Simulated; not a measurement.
Two G0W0 runs on Si2N2O (Sinoite).

```xyz
10
Lattice="4.4345 -2.7465 0.0000 4.4345 2.7465 0.0000 0.0000 0.0000 4.8490" Properties=species:S:1:pos:R:3 pbc="T T T"
Si    1.5709    0.8254    1.3364
Si    7.2981   -0.8254    3.7609
Si    7.2981    0.8254    1.3364
Si    1.5709   -0.8254    3.7609
N     1.9466    0.6785    3.0053
N     6.9224   -0.6785    0.5808
N     6.9224    0.6785    3.0053
N     1.9466   -0.6785    0.5808
O     4.4345   -1.6051    1.0922
O     4.4345    1.6051    3.5167
```

Geometry: measured cell, ions relaxed with LDA. The runs that relaxed it are not among those shown.

The first (start LDA, 4×4×4 mesh, 301 empty bands, screening to 108 eV, plasmon pole, PAW set soft_1 files; 1 × NVIDIA H100 80GB HBM3 (shared by 6 runs) with 3 threads of AMD EPYC 7R13 (Zen 3), shared host) gave, on its mesh: starting gap 4.94 eV, G0W0 gap 6.86 eV, RPA ε∞ (mean) 3.26, 47 s.

Q: The second changes files from PAW set soft_1 to hard PAW and frequency model from plasmon pole to contour deformation. What does it give?

It gave: starting gap 4.95 eV, G0W0 gap 6.90 eV, RPA ε∞ (mean) 3.26, 74 s. The G0W0 gap moves by +0.05 eV, +0.01 eV from the start and +0.04 eV from the correction. Σc changes by −0.05 eV at the valence top and −0.01 eV at the conduction bottom, and Σx − Vxc between them by −0.002 eV.

Limits: not at the basis limit.

[Paths, hosts, dates, memory and timing lines, banners, echoed tables and standing remarks are left out of the program output.]

[Logs are printed without paths, hosts, clocks, repeated set-up lines and the standing remarks that a program may print on its own settings, such as how far it seeks lower states.]

[Runs of the session that timed out or met a known fault of the program may be left out.]

[Cells called generated may have been cut or substituted from an entry of the Crystallography Open Database or the Materials Project.]

[Hosts, paths, dates, database ids (printed as entryN), source tags and the programs' standing remarks are cut or masked in the printed files.]
